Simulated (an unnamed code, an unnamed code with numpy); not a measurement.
# SiC (Moissanite 3C): band edges against volume, part 2 of 2

How do the gap and the masses of SiC (Moissanite 3C) follow its volume? The cell was relaxed beforehand at this level; its volume lies 0.1 % under that of the starting entry.

unnamed code; DFT r2SCAN, scalar-relativistic, plane waves, PAW; PAW set soft_1.

So far, gap on the ground-state mesh (eV): step 2 (tighter thresholds) 1.71; step 10 (band edges, V/V0 = 0.96) 1.68; step 12 (band edges, V/V0 = 1.04) 1.74; step 14 (band edges, V/V0 = 0.94) 1.67; step 16 (band edges, V/V0 = 1.06) 1.75.

### Step 18. Band edges, V/V0 = 0.91

Contents of input.yaml:

```yaml
crystal:
  lattice:
    - [0.0, 2.1109165594, 2.1109165594]
    - [2.1109165594, 0.0, 2.1109165594]
    - [2.1109165594, 2.1109165594, 0.0]
  atoms:
    - { symbol: Si, position: [0.0, 0.0, 0.0] }
    - { symbol: C, position: [0.75, 0.75, 0.75] }
kpoints:
  mp_grid: { grid: [8, 8, 8] }
hamiltonian:
  xc: r2scan
  pseudopotentials: { kind: paw, paw: { folder: soft_1 } }
scf:
  occupations: { method: gaussian, width: 0.01 }
  n_extra_bands: 8
output:
  eigenvalues: true
  eigenstates:
    kpoints:
      - [0.0, 0.5, 0.5]
      - [0.0, 0.502687702, 0.502687702]
      - [0.002687702, 0.5, 0.502687702]
      - [0.002687702, 0.502687702, 0.5]
      - [0.001900493, 0.501900493, 0.503800985]
      - [-0.001900493, 0.501900493, 0.5]
      - [0.001900493, 0.503800985, 0.501900493]
      - [-0.001900493, 0.5, 0.501900493]
      [... 98 more points cut here ...]
checkpoint:
  read: start.run
  write: ck
  compress: false
  write_wavefunctions: false
  write_every: 100000
```

Run with:

```
dft run input.yaml --threads 4 --pin off --max-ram 9216MiB --backend cpu --events-out ev --progress --plain --runs-dir out
```

Elapsed: 1.1 s, on 4 threads of Intel Xeon Platinum 8375C at 2.90GHz (Ice Lake), shared host; peak memory 0.36 GiB.

Principal masses from central differences at 0.008 and 0.03 1/Å; none where several bands meet, where no mass tensor could be fitted or where the gap at the point is too small for a parabola. Band extrema:

```tsv
band	point	k1	k2	k3	valleys in the zone	degeneracy	E - E_VBM (eV)	direct gap there (eV)	m1 (m_e)	m2 (m_e)	m3 (m_e)	DOS mass of one valley (m_e)	conductivity mass (m_e)	non-parabolicity (1/eV)
conduction	X	0	0.5	0.5	3	1	1.641	5.165	0.22	0.22	0.617	0.31	0.28	-
valence	Γ	0	0	0	1	3	0	7.985	-	-	-	-	-	-
```

The gap is 1.641 eV, -70 meV against the first member of the series.

### Step 19. Cell, V/V0 = 0.88

The cell differs from the one that the last finished run ended in (a 2.985 → 2.952 Å, b 2.985 → 2.952 Å, c 2.985 → 2.952 Å).

input.yaml, the sections that differ from step 18:

```yaml
crystal:
  lattice:
    - [0.0, 2.0874599894, 2.0874599894]
    - [2.0874599894, 0.0, 2.0874599894]
    - [2.0874599894, 2.0874599894, 0.0]
  atoms:
    - { symbol: Si, position: [0.0, 0.0, 0.0] }
    - { symbol: C, position: [0.75, 0.75, 0.75] }
scf:
  occupations: { method: gaussian, width: 0.02 }
output:
  forces: true
  stress: true
  eigenvalues: true
# kpoints, hamiltonian: as in step 18
# checkpoint: removed
```

Elapsed: 0.61 s, on 4 threads; peak memory 0.38 GiB; 1.7 s of CPU time.

The pressure is 37.14 GPa.

The run ends at a pressure of 37.14 GPa.

### Step 20. Band edges, V/V0 = 0.88

input.yaml, the sections that differ from step 19:

```yaml
scf:
  occupations: { method: gaussian, width: 0.01 }
  n_extra_bands: 8
output:
  eigenvalues: true
  eigenstates:
    kpoints:
      - [0.0, 0.5, 0.5]
      - [0.0, 0.502657837, 0.502657837]
      - [0.002657837, 0.5, 0.502657837]
      - [0.002657837, 0.502657837, 0.5]
      - [0.001879374, 0.501879374, 0.503758749]
      - [-0.001879374, 0.501879374, 0.5]
      - [0.001879374, 0.503758749, 0.501879374]
      - [-0.001879374, 0.5, 0.501879374]
      [... 98 more points cut here ...]
checkpoint:
  read: start.run
  write: ck
  compress: false
  write_wavefunctions: false
  write_every: 100000
# crystal, kpoints, hamiltonian: as in step 19
```

The job ended after 0.98 s (4 threads; peak memory 0.36 GiB; 3.2 s of CPU time).

Principal masses from central differences at 0.008 and 0.03 1/Å; none where several bands meet, where no mass tensor could be fitted or where the gap at the point is too small for a parabola. Band extrema:

```tsv
band	point	k1	k2	k3	valleys in the zone	degeneracy	E - E_VBM (eV)	direct gap there (eV)	m1 (m_e)	m2 (m_e)	m3 (m_e)	DOS mass of one valley (m_e)	conductivity mass (m_e)	non-parabolicity (1/eV)
conduction	X	0	0.5	0.5	3	1	1.613	5.202	0.221	0.221	0.604	0.309	0.28	-
valence	Γ	0	0	0	1	3	0	8.412	-	-	-	-	-	-
```

The gap is 1.613 eV, -98 meV against the first member of the series.

### Step 21. The series

This step: DFT r2SCAN, scalar-relativistic, plane waves, PAW; PAW set soft_1 (unnamed code with numpy post-processing).

Volume imposed; symmetry fixes shape and sites; hole masses are thermal values and scatter by a few per cent. Series, by row:

```tsv
V/V0	strain of the first free axis	strain of the second free axis	pressure (GPa)	volume (Å³/atom)	gap (eV)	VBM	CBM	electron conductivity mass (m_e)	hole conductivity mass (m_e)
0.88	-	-	37.14	9.096	1.613	Γ	X	0.28	0.489
0.91	-	-	25.72	9.406	1.641	Γ	X	0.28	0.498
0.94	-	-	15.86	9.716	1.666	Γ	X	0.282	0.507
0.96	-	-	10.05	9.923	1.682	Γ	X	0.284	0.514
0.98	-	-	4.78	10.13	1.697	Γ	X	0.286	0.521
1	-	-	0	10.34	1.71	Γ	X	0.288	0.527
1.02	-	-	-4.34	10.54	1.724	Γ	X	0.29	0.531
1.04	-	-	-8.27	10.75	1.736	Γ	X	0.292	0.537
1.06	-	-	-11.83	10.96	1.747	Γ	X	0.294	0.543
```

### Step 22. Summary of results

- V/V0 = 0.88: gap 1.613 eV, electron conductivity mass 0.28 mₑ, pressure 37.1 GPa
- V/V0 = 0.91: gap 1.641 eV, electron conductivity mass 0.28 mₑ, pressure 25.7 GPa
- V/V0 = 0.94: gap 1.666 eV, electron conductivity mass 0.282 mₑ, pressure 15.9 GPa
- V/V0 = 0.96: gap 1.682 eV, electron conductivity mass 0.284 mₑ, pressure 10.1 GPa
- V/V0 = 0.98: gap 1.697 eV, electron conductivity mass 0.286 mₑ, pressure 4.8 GPa
- V/V0 = 1: gap 1.710 eV, electron conductivity mass 0.288 mₑ, pressure 0.0 GPa
- V/V0 = 1.02: gap 1.724 eV, electron conductivity mass 0.29 mₑ, pressure -4.3 GPa
- V/V0 = 1.04: gap 1.736 eV, electron conductivity mass 0.292 mₑ, pressure -8.3 GPa
- V/V0 = 1.06: gap 1.747 eV, electron conductivity mass 0.294 mₑ, pressure -11.8 GPa

**Reading.** A parabola through the 5 volumes nearest rest with the conduction minimum at X gives dE_g/dlnV = 0.67 eV at V/V0 = 1, and the pressures give a bulk modulus of 228 GPa there, so the gap moves by -3 meV/GPa. The structure type is kept, and no dislocations or phase changes relieve the strain. Masses in the series are curvatures where the edge is a single band and thermal averages where it is degenerate or crowded, so they are not all alike in kind. Semilocal functionals usually give gaps that are too small, and light masses that are too light along with them. Without spin–orbit coupling the valence top is threefold; the coupling would split off one band and change the heavy-hole masses. The PAW files were made for PBE, whichever functional acts on the valence electrons.

[Launcher and loader lines and one remark on files are left out of these logs.]

[Logs are printed without paths, hosts, clocks, repeated set-up lines and the standing remarks that a program may print on its own settings, such as how far it seeks lower states.]

[Hosts, paths, dates, database ids (printed as entryN), source tags and the programs' standing remarks are cut or masked in the printed files.]
